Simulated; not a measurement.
**The self-interstitial Ti_i (4-fold void) in TiO2 (I4_1/amd) at charge +3**

Wanted: the geometry of Ti_i (4-fold void) at charge +3 in TiO2 (I4_1/amd), and the states that it brings. We take a cell of 96 host atoms with 1 Ti put in.

Method: plane-wave PAW DFT, r2SCAN; relaxation and single points of a defect supercell at fixed charge in a uniform background.

**1. Starting point**

The cell holds 97 atoms: 33 Ti and 64 O. Its edges and angles: a = 10.684 Å, b = 10.684 Å, c = 9.593 Å, α = 90.0°, β = 90.0°, γ = 90.0°. It derives from TiO2 (space group I4_1/amd). Nearest the centre at fractional (0.525, 0.475, 0.410): Ti97 at 0.00 Å, O85 at 1.98 Å, O66 at 1.98 Å, O81 at 1.98 Å, O12 at 1.98 Å, Ti77 at 2.46 Å, Ti8 at 2.46 Å, Ti75 at 2.57 Å. The cell carries charge +3.

Screening for the image-charge correction: ε∞ = (6.86, 6.86, 6.30), ε0 = (65.68, 65.68, 30.22), computed on the host (DFPT, PBEsol, on the r2SCAN cell), and a cell off the functional's own equilibrium shifts the ionic part.

The cell's shortest repeat is 9.6 Å.

The total moment is held at 1 μB.

**2. Relaxing the atoms, r2SCAN**

Each atom starts 0.05 Å or so off its site in a random direction: a symmetric start keeps its symmetry, and would miss off-centre moves and Jahn–Teller distortions. Forces are taken at one point at (¼, ¼, ¼). The cell holds 3 electrons fewer than the neutral one, with a uniform background that keeps it neutral on the whole. The electron count is odd, so at least one spin is unpaired; this run locks the moment at 1 μB.

The input, qp3_M1.relax/input.yaml:

```yaml
crystal:
  lattice:
    - [3.77722781, 3.77722781, 0.0]
    - [-3.77722781, 3.77722781, 0.0]
    - [0.0, 0.0, 9.59309384]
  atoms:
    - { symbol: Ti, position: [0.0, 0.0, 0.0] }
    - { symbol: Ti, position: [0.0, 0.5, 0.5] }
    - { symbol: Ti, position: [0.5, 0.0, 0.5] }
    - { symbol: Ti, position: [0.5, 0.5, 0.0] }
    - { symbol: Ti, position: [0.25, 0.25, 0.25] }
    - { symbol: Ti, position: [0.25, 0.75, 0.75] }
    - { symbol: Ti, position: [0.75, 0.25, 0.75] }
    - { symbol: Ti, position: [0.75, 0.75, 0.25] }
    - { symbol: O, position: [0.25, 0.25, 0.45716038] }
    - { symbol: O, position: [0.25, 0.75, 0.95716038] }
    - { symbol: O, position: [0.75, 0.25, 0.95716038] }
    - { symbol: O, position: [0.75, 0.75, 0.45716038] }
    - { symbol: O, position: [0.0, 0.0, 0.20716038] }
    - { symbol: O, position: [0.0, 0.5, 0.70716038] }
    - { symbol: O, position: [0.5, 0.0, 0.70716038] }
    - { symbol: O, position: [0.5, 0.5, 0.20716038] }
    - { symbol: O, position: [0.25, 0.25, 0.04283962] }
    - { symbol: O, position: [0.25, 0.75, 0.54283962] }
    - { symbol: O, position: [0.75, 0.25, 0.54283962] }
    - { symbol: O, position: [0.75, 0.75, 0.04283962] }
    - { symbol: O, position: [0.0, 0.0, 0.79283962] }
    - { symbol: O, position: [0.0, 0.5, 0.29283962] }
    - { symbol: O, position: [0.5, 0.0, 0.29283962] }
    - { symbol: O, position: [0.5, 0.5, 0.79283962] }
  supercell: [2, 2, 1]
  defects:
    - { interstitial: { symbol: Ti, position: [0.525047, 0.474953, 0.409533] } }
total_charge: 3
basis:
  ecutwfc: 500
  xc_grid: 2
hamiltonian:
  xc: r2scan
  pseudopotentials: { kind: paw, paw: { folder: soft_1 } }
kpoints:
  mp_grid: { grid: [1, 1, 1], shift: [0.25, 0.25, 0.25] }
magnetization:
  spin_polarized: true
  initial_magnetization: 1
  spin_locking: { lock_magnetization: hard }
scf:
  occupations: { method: fixed }
  max_iter: 80
output:
  forces: true
  charged_corrections: { epsilon: [6.86, 6.86, 6.3], static_epsilon: [65.68, 65.68, 30.22] }
relax:
  f_tol: 0.02
  max_steps: 80
  random_displacement: { amplitude: 0.05, seed: 8092 }
checkpoint:
  write: "../qp3_M1.relax.run"
  compress: false
  write_wavefunctions: true
  write_every: 100000
```

Command:

```console
$ dft run input.yaml --threads 32 --pin off --max-ram 56524MiB --backend cuda --events-out ev --progress --plain --runs-dir out --max-vram 78GiB
```

The log of the run:

```text
[... repeated set-up lines and file paths are left out, and long positions are rounded to six places ...]
Warning: This run holds its total moment fixed (magnetization.spin_locking.lock_magnetization: hard) and mixes its density by anderson or broyden (scf.mixing.algorithm, typed or taken by auto). Slabs  [...]
Engine: dft, aarch64-unknown-linux-gnu
[...]
Pseudopotential: Ti, paw, valence charge 12, recommended cutoff 500 eV (meta_gga), soft_1/Ti.paw
Pseudopotential: O, paw, valence charge 6, recommended cutoff 500 eV (meta_gga), soft_1/O.paw
Functional definition: r2SCAN
[...]
Crystal: 97 atoms, lattice volume = 1094.952 Å³
Basis set: ecut = 500 eV, 27819 PW (Γ), exchange–correlation on 160×160×144 points (8 copies of the dense FFT grid, shifted against one another)
[...]
SCF iter  14: F=-119211.175549 eV  HF=-119211.175548 eV  |F-HF|=1.58e-6  |Δ(HF+E_count)|=   7.91e-6  Δρ=1.09e-5 (↑1.08e-5 ↓1.09e-5)  dr2=3.41e-6  dr2_τ=5.60e-8  dr2_m=3.21e-8  M=1.000 μB ∫|m|=1.199 μB [...]
SCF 1 converged in 14 iterations: F = -119211.175549 eV  dr2 = 3.41e-6
[...]
relax step   1: F+E_penalty+E_count = -119211.17554935 eV  Δ(F+E_penalty+E_count) = +0.000e0 eV  max|allowed force component| = 7.218e0 eV/Å  Δτ_max = 0.0000 Å  (14 SCF iters, dr2 threshold 1.00e-5 eV [...]
[... the SCF cycles and remarks between the steps are left out from here to the last step ...]
relax step   9: F+E_penalty+E_count = -119218.32165577 eV  Δ(F+E_penalty+E_count) = -1.218e-3 eV  max|allowed force component| = 7.858e-2 eV/Å  Δτ_max = 0.0191 Å  (11 SCF iters, accepted)
relax step  10: F+E_penalty+E_count = -119218.32354549 eV  Δ(F+E_penalty+E_count) = -1.890e-3 eV  max|allowed force component| = 1.676e-2 eV/Å  Δτ_max = 0.0049 Å  (7 SCF iters, dr2 threshold 1.99e-6 e [...]
[...]
relax step  11: F+E_penalty+E_count = -119218.32354561 eV  Δ(F+E_penalty+E_count) = -1.263e-7 eV  max|allowed force component| = 1.670e-2 eV/Å  Δτ_max = 0.0000 Å  (4 SCF iters, accepted)
[...]
SCF converged after 2 iterations
[...]
```

Run time: 16 s. Hardware: 1 × NVIDIA GB200 with 32 threads of Arm Neoverse V2, shared host; peak memory 3 GiB; 57 s of CPU time.

Relaxation path:

| step | energy less that of the first step (eV) | largest force component (eV/Å) |
| --- | --- | --- |
| 1 | 0.0000 | 7.2182 |
| 2 | -5.3934 | 2.1795 |
| 3 | -6.6992 | 0.8407 |
| 4 | -7.0528 | 0.4336 |
| 5 | -6.6956 | 1.2322 |
| 6 | -7.1192 | 0.1776 |
| 7 | -7.1449 | 0.1384 |
| 8 | -7.1415 | 0.0873 |
| 9 | -7.1461 | 0.0786 |
| 10 | -7.1480 | 0.0168 |
| 11 | -7.1480 | 0.0167 |

Relaxation steps 5, 8 were tried and not accepted.

The atoms that moved most (Å, from the sites as typed, ahead of the random displacement, the mean shift of all atoms taken out):

| atom | dx | dy | dz | length |
| --- | --- | --- | --- | --- |
| Ti97 | -0.375 | 0.001 | 0.330 | 0.499 |
| O85 | 0.003 | -0.001 | 0.338 | 0.338 |
| O43 | 0.203 | 0.001 | -0.123 | 0.237 |
| O66 | -0.196 | 0.000 | -0.123 | 0.231 |
| Ti75 | 0.129 | 0.164 | 0.007 | 0.209 |
| Ti50 | 0.129 | -0.164 | 0.006 | 0.209 |
| Ti74 | -0.121 | 0.165 | 0.008 | 0.205 |
| Ti27 | -0.121 | -0.164 | 0.008 | 0.204 |

The largest force component ends at 0.0167 eV/Å, within the tolerance of 0.02 eV/Å. The energy fell by 7.15 eV, counted from the randomly displaced start.

Neighbours of Ti97 at the end:

| atom | distance (Å) |
| --- | --- |
| O66 | 1.881 |
| O43 | 1.881 |
| O85 | 1.933 |
| O81 | 1.947 |
| O12 | 1.947 |
| Ti77 | 2.753 |
| Ti8 | 2.756 |
| Ti75 | 2.926 |
| Ti74 | 2.926 |
| Ti27 | 2.927 |
| Ti50 | 2.928 |

**3. Single point**

Defect states can disperse in a cell of this size, so the energy is taken again at a 2×2×2 shifted mesh, on the relaxed structure. This run also reports how far each state near the gap is spread, and the spin density at the nuclei.

The sampling is now a 2×2×2 shifted mesh.

The input, qp3_M1.point/input.yaml:

```yaml
crystal:
  checkpoint: "../qp3_M1.relax.run"
  host: checkpoint
total_charge: 3
basis:
  ecutwfc: 500
  xc_grid: 2
hamiltonian:
  xc: r2scan
  pseudopotentials: { kind: paw, paw: { folder: soft_1 } }
kpoints:
  mp_grid: { grid: [2, 2, 2], shift: [0.5, 0.5, 0.5] }
magnetization:
  spin_polarized: true
  initial_magnetization: 1
  spin_locking: { lock_magnetization: hard }
scf:
  occupations: { method: fermi_dirac, width: 0.01 }
  max_iter: 80
output:
  forces: true
  eigenvalues: true
  charged_corrections:
    epsilon: [6.86, 6.86, 6.3]
    static_epsilon: [65.68, 65.68, 30.22]
    defect_position: [0.525047, 0.474953, 0.409533]
  eigenstates: { localisation: true }
  populations: true
  efg: {}
checkpoint:
  read: "../qp3_M1.relax.run"
  write: "../qp3_M1.point.run"
  compress: false
  write_wavefunctions: false
  write_every: 100000
```

The log of the run:

```text
[...]
crystal.checkpoint: the structure is that of <dir>, a `relax` run, at its step 11: its result, under r2scan at a charge of 3 e; 97 atoms read, 0 with a starting moment; crystal.structure_sha256 for th [...]
[...]
Crystal: 97 atoms, lattice volume = 1094.952 Å³
Basis set: ecut = 500 eV, 27819 PW (Γ), exchange–correlation on 160×160×144 points (8 copies of the dense FFT grid, shifted against one another)
Bands: 486, of which v1, the nominal top of the filled ones, is band 389 counted from 1 (388 counted from 0)
[...]
k-points: 4 of 8 (time reversal used)
[...]
SCF iter   1: F=—  HF=-119218.324730 eV  |F-HF|=—  |Δ(HF+E_count)|=         —  Δρ=1.76e-4 (↑1.76e-4 ↓7.24e-5)  dr2=7.25e-4  dr2_τ=9.59e-6  dr2_m=6.58e-5  M=1.000 μB ∫|m|=1.164 μB  β_m=1.20  ethr=1.09e [...]
[...]
SCF 1 converged in 9 iterations: F = -119218.329882 eV  dr2 = 1.47e-8
[...]
SCF converged after 9 iterations
[...]
--- Löwdin populations: 97 sites ---
[...]
spilling = 0.003181 (of n_electrons = 777.000000)
[...]
```

It took 14 s on 1 × NVIDIA GB200 with 32 threads; peak memory 3.9 GiB.

Under r2SCAN at a 2×2×2 shifted mesh the largest force component on this structure is 0.03 eV/Å.

States next to the filling edge at the first k-point, on the run's own zero (eigenstates.tsv). The participation number counts the atoms that a state is spread over, of 97; bands count from 0.

| spin | band | energy (eV) | occupation | participation | largest share on | share |
| --- | --- | --- | --- | --- | --- | --- |
| down | 382 | 6.768 | 1.00 | 45.8 | O92 | 0.05 |
| down | 383 | 6.786 | 1.00 | 34.3 | O85 | 0.07 |
| down | 384 | 6.806 | 1.00 | 41.0 | O61 | 0.05 |
| down | 385 | 6.849 | 1.00 | 34.6 | O45 | 0.06 |
| down | 386 | 6.946 | 1.00 | 23.7 | O21 | 0.07 |
| down | 387 | 6.976 | 1.00 | 34.0 | O47 | 0.05 |
| down | 388 | 9.970 | 0.00 | 35.5 | Ti79 | 0.05 |
| down | 389 | 10.072 | 0.00 | 34.1 | Ti26 | 0.05 |
| down | 390 | 10.308 | 0.00 | 38.2 | Ti4 | 0.06 |
| down | 391 | 10.403 | 0.00 | 17.8 | Ti97 | 0.13 |
| down | 392 | 10.430 | 0.00 | 36.2 | Ti80 | 0.06 |
| up | 383 | 6.790 | 1.00 | 34.2 | O85 | 0.07 |
| up | 384 | 6.805 | 1.00 | 40.7 | O61 | 0.05 |
| up | 385 | 6.849 | 1.00 | 34.8 | O45 | 0.06 |
| up | 386 | 6.944 | 1.00 | 23.6 | O21 | 0.07 |
| up | 387 | 6.980 | 1.00 | 33.4 | O47 | 0.05 |
| up | 388 | 9.668 | 1.00 | 5.8 | Ti97 | 0.31 |
| up | 389 | 9.962 | 0.00 | 40.0 | Ti79 | 0.04 |
| up | 390 | 10.048 | 0.00 | 38.9 | Ti75 | 0.05 |
| up | 391 | 10.293 | 0.00 | 39.9 | Ti4 | 0.05 |
| up | 392 | 10.401 | 0.00 | 28.1 | Ti97 | 0.07 |
| up | 393 | 10.437 | 0.00 | 36.9 | Ti5 | 0.06 |

Under r2SCAN at the first k-point of a 2×2×2 shifted mesh, the highest filled state is spin up, spread over 6 of 97 atoms, and the lowest empty one, 0.29 eV above it, is spin up, spread over 40 of 97 atoms.

The largest moments in the atoms' spheres: Ti97 0.27, Ti77 0.16, Ti8 0.15, O81 0.01, O12 0.01, O85 -0.01 μB.

Contact couplings A = (2/3) μ0 ge μB gN μN ρs / (2S h), for each element's most abundant magnetic isotope:

| atom | isotope | distance from the centre (Å) | contact spin density (e/Å³) | A (MHz) |
| --- | --- | --- | --- | --- |
| Ti97 | 47Ti | 0.50 | -0.381 | 14.2 |
| Ti77 | 47Ti | 2.56 | -0.251 | 9.4 |
| Ti8 | 47Ti | 2.56 | -0.245 | 9.2 |
| O85 | 17O | 1.64 | -0.0737 | 6.6 |
| Ti76 | 47Ti | 5.49 | 0.0494 | -1.8 |
| Ti4 | 47Ti | 5.49 | 0.0490 | -1.8 |
| O20 | 17O | 3.96 | 0.0160 | -1.4 |
| O66 | 17O | 1.75 | -0.0160 | 1.4 |
| O43 | 17O | 2.36 | -0.0159 | 1.4 |
| O89 | 17O | 3.96 | 0.0151 | -1.4 |

From the caveats of place-levels on the r2SCAN run of this state at a 2×2×2 shifted mesh, each cut to its opening words:

- charge +3 (1 μB): it parts from the run at its places by a charge that spreads by about 5.2 Å along one vector (1.9 Å or more is wide), by its potential at epsilon [6.86, 6.86, [...]
- charge +3 (1 μB): its displacements don't fall off away from the defect: farther atoms stand 0.022 Å off the host's places
- charge +3 (1 μB): flagged: stability check not made

**4. Outcome**

* charge: +3
* total moment: 1.00 μB, locked in the input
* energy gained in the first finished relaxation of this state as set up: 7.15 eV, from the start as set up
* largest displacement from the places given at the start: 0.50 Å
* neighbours of Ti97: O 1.88, O 1.88, O 1.93, O 1.95, O 1.95, Ti 2.75, Ti 2.76 Å
* highest filled state at the first k-point: spin up, spread over 6 of 97 atoms
* lowest empty state at the first k-point: 0.29 eV above it, spin up, spread over 40 of 97 atoms
* largest moment in an atom's sphere: 0.27 μB on Ti97

At charge +3 the cell relaxes by 7.15 eV from its start (a figure that depends in part on that start) in its first finished relaxation; after the last one (r2SCAN) atoms stand up to 0.50 Å from the places given at the start; at the first k-point the highest filled state is spread over 6 of 97 atoms and the lowest empty one lies 0.29 eV above it. place-levels (r2SCAN) holds charge +3 at 1 μB, and puts (+4/+3) at 2.82 eV (no change of the lowest state) and (+3/+2) at 2.54 eV (with band filling) (no change of the lowest state) above the valence top, with a gap of 2.54 eV. The energy fell by 7.148 eV from the randomly displaced start; against the sites as typed, Ti97 ends farthest off, by 0.50 Å, once the mean shift is taken out. Against a neutral run at the same places, place-levels reads the difference in charge as wide (5.16 Å where it is widest against the cell, wide from 1.85 Å); the carrier so read can be that of either run. Keep in mind: r2SCAN makes the gap too small and tends to spread out bound carriers.

[Logs are printed without paths, hosts, clocks, repeated set-up lines and the standing remarks that a program may print on its own settings, such as how far it seeks lower states.]

[Hosts, paths, dates, database ids (printed as entryN), source tags and the programs' standing remarks are cut or masked in the printed files.]

[A defect's name tells the site on which it was built; relaxed atoms can leave that site.]

[For some hosts the program warned that the k-mesh of the response run may be too coarse for force constants and the static dielectric constant; such warnings are not shown here.]
